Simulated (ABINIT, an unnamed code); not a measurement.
## Ba2H6Ru (Fm-3m): G0W0 on several meshes in ABINIT

Wanted: mesh dependence and cost of G0W0 for Ba2H6Ru (Fm-3m).

Method: LDA and many-body steps on it, plane waves, in ABINIT 10.8.3.

## 1. The structure

It takes space group Fm-3m (No. 225, cubic). Conventional cell: a = 8.067 Å, b = 8.067 Å, c = 8.067 Å, α = 90.00°, β = 90.00°, γ = 90.00°. Nearest to Ba lie 12 H at 2.87 Å. H has 1 Ru at 1.73 Å and 4 H at 2.44 Å and 4 Ba at 2.87 Å nearest. Nearest to Ru lie 6 H at 1.73 Å. Farther neighbours are not listed.

The cell and positions are those that the Materials Project relaxed with its own functionals (PBE, PBE+U or r2SCAN), kept fixed. Spin-orbit coupling is left out unless a step names it.

## 2. Empty states on the mesh, 2×2×2 mesh, 256 bands

This step: ABINIT 10.8.3; DFT, LDA, plane waves, norm-conserving pseudopotentials.

The sums over transitions need many empty states on a uniform mesh; this step solves for them.

The input, run.abi:

```
acell 3*1.0 Angstrom
rprim 
  -0.000000000000 4.033653720000 4.033653720000
  4.033653720000 0.000000000000 4.033653720000
  4.033653720000 4.033653720000 0.000000000000
ntypat 3
znucl 56 1 44
natom 9
typat 1 1 2 2 2 2 2 2 3
xred 
  0.750000000000 0.750000000000 0.750000000000
  0.250000000000 0.250000000000 0.250000000000
  0.785767060000 0.785767060000 0.214232940000
  0.214232940000 0.785767060000 0.214232940000
  0.785767060000 0.214232940000 0.214232940000
  0.214232940000 0.214232940000 0.785767060000
  0.785767060000 0.214232940000 0.785767060000
  0.214232940000 0.785767060000 0.785767060000
  0.000000000000 0.000000000000 0.000000000000
pp_dirpath "pseudos"
pseudos "Ba.upf, H.upf, Ru.upf"
ecut 40
ngkpt 2 2 2
nshiftk 1
shiftk 0 0 0
kptopt 1
chksymbreak 0
iscf -2
irdden 1
istwfk *1
nband 256
nbdbuf 22
tolwfr 1e-09
nstep 60
prtvol 0
indata_prefix "in"
outdata_prefix "out"
tmpdata_prefix "tmp"
```

The run is started by

```console
$ OMP_NUM_THREADS=1 mpirun -n 3 abinit run.abi > log
```

Numbers of over 12 decimals in the logs are rounded to 6 here.

Log:

```text
.Version 10.8.3 of ABINIT. v10.8.2 released Aug 2026.

 Symmetries : space group Fm -3 m (#225); Bravais cF (face-center cubic)
[... echo of the input left out ...]
== DATASET  1 ==================================================================
-   mpi_nproc: 3, omp_nthreads: 1 (-1 if OMP is not activated)

--- !DatasetInfo
iteration_state: {dtset: 1, }
dimensions: {natom: 9, nkpt: 3, mband: 256, nsppol: 1, nspinor: 1, nspden: 1, mpw: 10777, }
cutoff_energies: {ecut:  40.0, pawecutdg:  -1.0, }
[...]
2.88775    2.88776    2.88777    2.90301    2.90303    2.90325    2.90466    2.90473
   2.90485    2.92077    2.92101    2.92125    2.92636    2.93044    2.93448    2.93884
 prteigrs : prtvol=0 or 1, do not print more k-points.

== END DATASET(S) ==============================================================
================================================================================

 -outvars: echo values of variables after computation  --------
            nband         256
             nkpt           3
          spgroup         225
 [... the other variables as echoed above ...]

 Calculation completed.
```

It took 2.1 min on 3 MPI ranks of Intel Xeon 6975P-C (Granite Rapids), shared host; peak memory 0.41 GiB; 6.3 min of CPU time.

This step gave:

```yaml
gap: 1.676 eV
k_of_the_valence_top: 0, 0, 0
k_of_the_conduction_bottom: 0.5, 0.5, 0
least_direct_gap: 1.908 eV
k_points_computed: 3
lowest_point_of_the_top_converged_band_above_the_valence_top: 71.2802 eV
```

On this mesh the gap is 1.676 eV.

The density comes from a self-consistent run that is not shown.

## 3. Screening, 2×2×2 mesh, 107 bands, screening to 114.3 eV

The RPA dielectric matrix is built and inverted for each q.

This step: RPA screening on LDA, plane waves, norm-conserving pseudopotentials.

run.abi: that of step 2 with these lines changed.

```diff
@@ -27,10 +27,11 @@
 chksymbreak 0
-iscf -2
-irdden 1
 istwfk *1
-nband 256
-nbdbuf 22
-tolwfr 1e-09
-nstep 60
-prtvol 0
+occopt 1
+irdwfk 1
+optdriver 3
+nband 107
+ecuteps 4.2
+inclvkb 2
+awtr 1
+symchi 1
 indata_prefix "in"
```

The run is started by

```console
$ OMP_NUM_THREADS=1 mpirun -n 4 abinit run.abi > log
```

Log:

```text
.Version 10.8.3 of ABINIT. v10.8.2 released Aug 2026.

 Symmetries : space group Fm -3 m (#225); Bravais cF (face-center cubic)
[... echo of the input left out ...]
== DATASET  1 ==================================================================
-   mpi_nproc: 4, omp_nthreads: 1 (-1 if OMP is not activated)

--- !DatasetInfo
iteration_state: {dtset: 1, }
dimensions: {natom: 9, nkpt: 3, mband: 107, nsppol: 1, nspinor: 1, nspden: 1, mpw: 10777, }
cutoff_energies: {ecut:  40.0, pawecutdg:  -1.0, }
electrons: {nelect:   4.20000000E+01, charge:   0.00000000E+00, occopt:   1.00000000E+00, tsmear:   1.00000000E-02, }

 SCREENING: Calculation of the susceptibility and dielectric matrices

 Based on a program developped by R.W. Godby, V. Olevano, G. Onida, and L. Reining.
 Incorporated in ABINIT by V. Olevano, G.-M. Rignanese, and M. Torrent.
.Using double precision arithmetic ; gwpc =  8

[... cell and pseudopotentials left out ...]
--------------------------------------------------------------------------------

 ==== K-mesh for the wavefunctions ====
 Number of points in the irreducible wedge :     3
[... list of points left out ...]
 Together with 48 symmetry operations and time-reversal symmetry
 yields     8 points in the full Brillouin Zone.

 ==== Q-mesh for the screening function ====
 Number of points in the irreducible wedge :     3
[... list of points left out ...]
 Together with 48 symmetry operations and time-reversal symmetry
 yields     8 points in the full Brillouin Zone.

 setmesh: FFT mesh size selected  =    45x   45x   45
          total number of points  =        91125

 vcoul_init : cutoff-mode = AUXILIARY_FUNCTION
 q-points for optical limit:   1
     1)      0.000010    0.000020    0.000030

- screening: taking advantage of time-reversal symmetry
- Maximum band index for partially occupied states nbvw = 21
- Remaining bands to be divided among processors   nbcw = 86
- Number of bands treated by each node ~21

 Number of electrons calculated from density =   42.0000; Expected =   42.0000
 average of density, n =  0.047416
 r_s =    1.7139
 omega_plasma =   21.0048 [eV]

 calculating chi0 at frequencies [eV] :
  1    0.000000E+00    0.000000E+00
  2    0.000000E+00    2.100482E+01

--------------------------------------------------------------------------------
  q-point number  1        q = ( 0.000000, 0.000000, 0.000000) [r.l.u.]
--------------------------------------------------------------------------------
[... chi0 elements left out ...]
 For q-point:  0.000010 0.000020 0.000030
  dielectric constant =   4.6590
  dielectric constant without local fields =   5.7115

  Average fulfillment of the sum rule on Im[epsilon] for q-point    1 :     65.27  [%]
[... wings left out ...]
  q-point number  2        q = ( 0.500000, 0.000000, 0.000000) [r.l.u.]
--------------------------------------------------------------------------------
[... chi0 elements left out ...]
  Average fulfillment of the sum rule on Im[epsilon] for q-point    2 :     72.96  [%]

 [... 1 further q-points ...]
```

Elapsed: 19 s, on 4 MPI ranks; peak memory 1.6 GiB.

Numbers from this step:

```yaml
eps_infinity_with_local_fields_on_this_mesh_along_the_program_s_q_direction: 4.659
the_same_without_local_fields: 5.712
plasma_frequency: 21.00 eV
plane_waves_in_the_screening_matrix: 339
```

Local fields lower ε∞ by 18 %. On a Γ-centred mesh this coarse the value itself is usually too large, while a short band sum pulls it down.

## 4. 2×2×2

The self-energy is evaluated for the states that the input lists, and the levels follow from it, in one-shot runs by the linearised quasiparticle equation.

This step: G0W0 on LDA, plane waves, norm-conserving pseudopotentials.

run.abi: that of step 3 with these lines changed.

```diff
@@ -30,8 +30,17 @@
 irdwfk 1
-optdriver 3
+optdriver 4
 nband 107
+gwcalctyp 0
+ecutsigx 40
+symsigma 1
+nkptgw 2
+kptgw 
+  0.0000000000 0.0000000000 0.0000000000
+  0.5000000000 0.5000000000 0.0000000000
+bdgw 
+  19 23
+  20 23
 ecuteps 4.2
-inclvkb 2
-awtr 1
-symchi 1
+irdscr 1
+ppmodel 1
 indata_prefix "in"
```

Log:

```text
.Version 10.8.3 of ABINIT. v10.8.2 released Aug 2026.

 Symmetries : space group Fm -3 m (#225); Bravais cF (face-center cubic)
[... echo of the input left out ...]
== DATASET  1 ==================================================================
-   mpi_nproc: 4, omp_nthreads: 1 (-1 if OMP is not activated)

--- !DatasetInfo
iteration_state: {dtset: 1, }
dimensions: {natom: 9, nkpt: 3, mband: 107, nsppol: 1, nspinor: 1, nspden: 1, mpw: 10777, }
cutoff_energies: {ecut:  40.0, pawecutdg:  -1.0, }
electrons: {nelect:   4.20000000E+01, charge:   0.00000000E+00, occopt:   1.00000000E+00, tsmear:   1.00000000E-02, }

 SIGMA: Calculation of the GW corrections

 Based on a program developped by R.W. Godby, V. Olevano, G. Onida, and L. Reining.
 Incorporated in ABINIT by V. Olevano, G.-M. Rignanese, and M. Torrent.
.Using double precision arithmetic ; gwpc =  8

[... cell and pseudopotentials left out ...]
--------------------------------------------------------------------------------

 ==== K-mesh for the wavefunctions ====
 Number of points in the irreducible wedge :     3
[... list of points left out ...]
 Together with 48 symmetry operations and time-reversal symmetry
 yields     8 points in the full Brillouin Zone.

 ==== Q-mesh for screening function ====
 Number of points in the irreducible wedge :     3
[... list of points left out ...]
 Together with 48 symmetry operations and time-reversal symmetry
 yields     8 points in the full Brillouin Zone.

 vcoul_init : cutoff-mode = AUXILIARY_FUNCTION
 q-points for optical limit:   1
     1)      0.000010    0.000020    0.000030
 setmesh: FFT mesh size selected  =    64x   64x   64
          total number of points  =       262144

 Number of electrons calculated from density =   42.0000; Expected =   42.0000
 average of density, n =  0.047416
 r_s =    1.7139
 omega_plasma =   21.0048 [eV]

 === KS Band Gaps ===
  >>>> For spin  1
   Minimum direct gap =   1.9080 [eV], located at k-point      :   0.5000  0.5000  0.0000
   Fundamental gap    =   1.6761 [eV], Top of valence bands at :   0.0000  0.0000  0.0000
                                       Bottom of conduction at :   0.5000  0.5000  0.0000
 SIGMA fundamental parameters:
 PLASMON POLE MODEL  1
 number of plane-waves for SigmaX                10777
 number of plane-waves for SigmaC and W            339
 number of plane-waves for wavefunctions         10777
 number of bands                                   107
 number of independent spin polarizations            1
 number of spinorial components                      1
 number of k-points in IBZ                           3
 number of q-points in IBZ                           3
 number of symmetry operations                      48
 number of k-points in BZ                            8
 number of q-points in BZ                            8
 number of frequencies for dSigma/dE                 9
 frequency step for dSigma/dE [eV]                0.25
 number of omega for Sigma on real axis              0
 max omega for Sigma on real axis  [eV]           0.00
 zcut for avoiding poles [eV]                     0.10

 EPSILON^-1 parameters (SCR file):
 dimension of the eps^-1 matrix on file            339
 dimension of the eps^-1 matrix used               339
 number of plane-waves for wavefunctions         10777
 number of bands                                   107
 number of q-points in IBZ                           3
 number of frequencies                               2
 number of real frequencies                          1
 number of imag frequencies                          1

 matrix elements of self-energy operator (all in [eV])

 Perturbative Calculation

--- !SelfEnergy_ee
iteration_state: {dtset: 1, }
kpoint     : [   0.000,    0.000,    0.000, ]
spin       : 1
KS_gap     :    2.653
QP_gap     :    3.714
Delta_QP_KS:    1.061
data: !SigmaeeData |
     Band     E0 <VxcDFT>   SigX SigC(E0)      Z dSigC/dE  Sig(E)    E-E0       E
       19   4.457 -18.832 -22.132   3.907   0.769  -0.301 -18.365   0.467   4.923
       20   4.457 -18.832 -22.132   3.907   0.769  -0.301 -18.365   0.467   4.923
       21   4.457 -18.832 -22.132   3.907   0.769  -0.301 -18.365   0.467   4.923
       22   7.109 -13.033  -7.764  -3.397   0.816  -0.226 -11.505   1.528   8.637
       23   7.109 -13.033  -7.764  -3.397   0.816  -0.226 -11.505   1.528   8.637

--- !SelfEnergy_ee
iteration_state: {dtset: 1, }
kpoint     : [   0.500,    0.500,    0.000, ]
spin       : 1
KS_gap     :    1.908
QP_gap     :    2.805
Delta_QP_KS:    0.897
data: !SigmaeeData |
     Band     E0 <VxcDFT>   SigX SigC(E0)      Z dSigC/dE  Sig(E)    E-E0       E
       20   4.225 -18.135 -21.382   3.800   0.770  -0.299 -17.709   0.425   4.650
       21   4.225 -18.135 -21.382   3.800   0.770  -0.299 -17.709   0.425   4.650
       22   6.133 -12.695  -8.180  -2.901   0.819  -0.221 -11.372   1.323   7.455
       23   6.782  -9.396  -4.515  -3.443   0.835  -0.198  -8.195   1.201   7.983

== END DATASET(S) ==============================================================
================================================================================

 -outvars: echo values of variables after computation  --------
           etotal      0.0000000000E+00
            nband         107
             nkpt           3
          spgroup         225
 [... the other variables as echoed above ...]

 Calculation completed.
```

It took 7.4 s on 4 MPI ranks; peak memory 1.3 GiB.

This step gave:

```yaml
g0w0_gap_on_the_points_computed: 2.532 eV
starting_gap_on_the_mesh: 1.676 eV
k_of_the_valence_top: 0, 0, 0
k_of_the_conduction_bottom: 0.5, 0.5, 0
z_at_the_valence_top: 0.769
z_at_the_conduction_bottom: 0.819
least_direct_g0w0_gap_on_the_computed_points: 2.805 eV
```

The gap on the mesh goes from 1.68 eV to 2.53 eV, a correction of +0.86 eV.

## 5. Empty states on the mesh, 4×4×4 mesh, 117 bands

This step: DFT, LDA, plane waves, norm-conserving pseudopotentials.

run.abi: that of step 4 with these lines changed.

```diff
@@ -22,3 +22,3 @@
 ecut 40
-ngkpt 2 2 2
+ngkpt 4 4 4
 nshiftk 1
@@ -27,20 +27,10 @@
 chksymbreak 0
+iscf -2
+irdden 1
 istwfk *1
-occopt 1
-irdwfk 1
-optdriver 4
-nband 107
-gwcalctyp 0
-ecutsigx 40
-symsigma 1
-nkptgw 2
-kptgw 
-  0.0000000000 0.0000000000 0.0000000000
-  0.5000000000 0.5000000000 0.0000000000
-bdgw 
-  19 23
-  20 23
-ecuteps 4.2
-irdscr 1
-ppmodel 1
+nband 117
+nbdbuf 10
+tolwfr 1e-09
+nstep 60
+prtvol 0
 indata_prefix "in"
```

Log:

```text
.Version 10.8.3 of ABINIT. v10.8.2 released Aug 2026.

 Symmetries : space group Fm -3 m (#225); Bravais cF (face-center cubic)
[... echo of the input left out ...]
== DATASET  1 ==================================================================
-   mpi_nproc: 4, omp_nthreads: 1 (-1 if OMP is not activated)

--- !DatasetInfo
iteration_state: {dtset: 1, }
dimensions: {natom: 9, nkpt: 8, mband: 117, nsppol: 1, nspinor: 1, nspden: 1, mpw: 10777, }
cutoff_energies: {ecut:  40.0, pawecutdg:  -1.0, }
[...]
1.37135    1.42465    1.43618    1.43618    1.43618    1.48063    1.48063    1.48063
   1.52312    1.52312    1.52312    1.53923    1.53923    1.54658    1.54658    1.54658
   1.55721    1.55721    1.55721    1.55795    1.62302
 prteigrs : prtvol=0 or 1, do not print more k-points.

== END DATASET(S) ==============================================================
================================================================================

 -outvars: echo values of variables after computation  --------
            nband         117
             nkpt           8
          spgroup         225
 [... the other variables as echoed above ...]

 Calculation completed.
```

Wall time 65 s (4 MPI ranks); peak memory 0.59 GiB; 4.3 min of CPU time.

This step gave:

* gap: 1.676 eV
* k of the valence top: 0, 0, 0
* k of the conduction bottom: 0.5, 0.5, 0
* least direct gap: 1.908 eV
* k points computed: 8
* lowest point of the top converged band, above the valence top: 36.35 eV

On this mesh the gap is 1.676 eV.

## 6. Screening, 4×4×4 mesh, 107 bands, screening to 114.3 eV

This step: RPA screening on LDA, plane waves, norm-conserving pseudopotentials.

run.abi: that of step 5 with these lines changed.

```diff
@@ -27,10 +27,11 @@
 chksymbreak 0
-iscf -2
-irdden 1
 istwfk *1
-nband 117
-nbdbuf 10
-tolwfr 1e-09
-nstep 60
-prtvol 0
+occopt 1
+irdwfk 1
+optdriver 3
+nband 107
+ecuteps 4.2
+inclvkb 2
+awtr 1
+symchi 1
 indata_prefix "in"
```

Log:

```text
.Version 10.8.3 of ABINIT. v10.8.2 released Aug 2026.

 Symmetries : space group Fm -3 m (#225); Bravais cF (face-center cubic)
[... echo of the input left out ...]
== DATASET  1 ==================================================================
-   mpi_nproc: 4, omp_nthreads: 1 (-1 if OMP is not activated)

--- !DatasetInfo
iteration_state: {dtset: 1, }
dimensions: {natom: 9, nkpt: 8, mband: 107, nsppol: 1, nspinor: 1, nspden: 1, mpw: 10777, }
cutoff_energies: {ecut:  40.0, pawecutdg:  -1.0, }
electrons: {nelect:   4.20000000E+01, charge:   0.00000000E+00, occopt:   1.00000000E+00, tsmear:   1.00000000E-02, }

 SCREENING: Calculation of the susceptibility and dielectric matrices

 Based on a program developped by R.W. Godby, V. Olevano, G. Onida, and L. Reining.
 Incorporated in ABINIT by V. Olevano, G.-M. Rignanese, and M. Torrent.
.Using double precision arithmetic ; gwpc =  8

[... cell and pseudopotentials left out ...]
--------------------------------------------------------------------------------

 ==== K-mesh for the wavefunctions ====
 Number of points in the irreducible wedge :     8
[... list of points left out ...]
 Together with 48 symmetry operations and time-reversal symmetry
 yields    64 points in the full Brillouin Zone.

 ==== Q-mesh for the screening function ====
 Number of points in the irreducible wedge :     8
[... list of points left out ...]
 Together with 48 symmetry operations and time-reversal symmetry
 yields    64 points in the full Brillouin Zone.

 setmesh: FFT mesh size selected  =    45x   45x   45
          total number of points  =        91125

 vcoul_init : cutoff-mode = AUXILIARY_FUNCTION
 q-points for optical limit:   1
     1)      0.000010    0.000020    0.000030

- screening: taking advantage of time-reversal symmetry
- Maximum band index for partially occupied states nbvw = 21
- Remaining bands to be divided among processors   nbcw = 86
- Number of bands treated by each node ~21

 Number of electrons calculated from density =   42.0000; Expected =   42.0000
 average of density, n =  0.047416
 r_s =    1.7139
 omega_plasma =   21.0048 [eV]

 calculating chi0 at frequencies [eV] :
  1    0.000000E+00    0.000000E+00
  2    0.000000E+00    2.100482E+01

--------------------------------------------------------------------------------
  q-point number  1        q = ( 0.000000, 0.000000, 0.000000) [r.l.u.]
--------------------------------------------------------------------------------
[... chi0 elements left out ...]
 For q-point:  0.000010 0.000020 0.000030
  dielectric constant =   4.3744
  dielectric constant without local fields =   5.3576

  Average fulfillment of the sum rule on Im[epsilon] for q-point    1 :     64.97  [%]
[... wings left out ...]
  q-point number  2        q = ( 0.250000, 0.000000, 0.000000) [r.l.u.]
--------------------------------------------------------------------------------
[... chi0 elements left out ...]
  Average fulfillment of the sum rule on Im[epsilon] for q-point    2 :     78.63  [%]

 [... 6 further q-points ...]
```

The job ended after 2.1 min (4 MPI ranks; peak memory 3 GiB; 8.2 min of CPU time).

This step gave:

* ε∞ with local fields, on this mesh, along the program's q direction: 4.374
* the same without local fields: 5.358
* plasma frequency: 21.00 eV
* plane waves in the screening matrix: 339

(Continued in part 2 of 2.)

[Paths, hosts, dates, memory and timing lines, banners, echoed tables and standing remarks are left out of the program output.]

[Logs are printed without paths, hosts, clocks, repeated set-up lines and the standing remarks that a program may print on its own settings, such as how far it seeks lower states.]

[Runs of the session that timed out or met a known fault of the program may be left out.]

[Hosts, paths, dates, database ids (printed as entryN), source tags and the programs' standing remarks are cut or masked in the printed files.]

[G0W0 gaps are taken among the corrected bands and points alone; a level outside them can change the order at an edge.]

[Where the unnamed code stands beside ABINIT at settings called matched, ABINIT's density can come from a denser mesh and the files from another edition; pairs whose starting gaps differed by over 0.03 eV were left out, so agreement reads better than it is.]
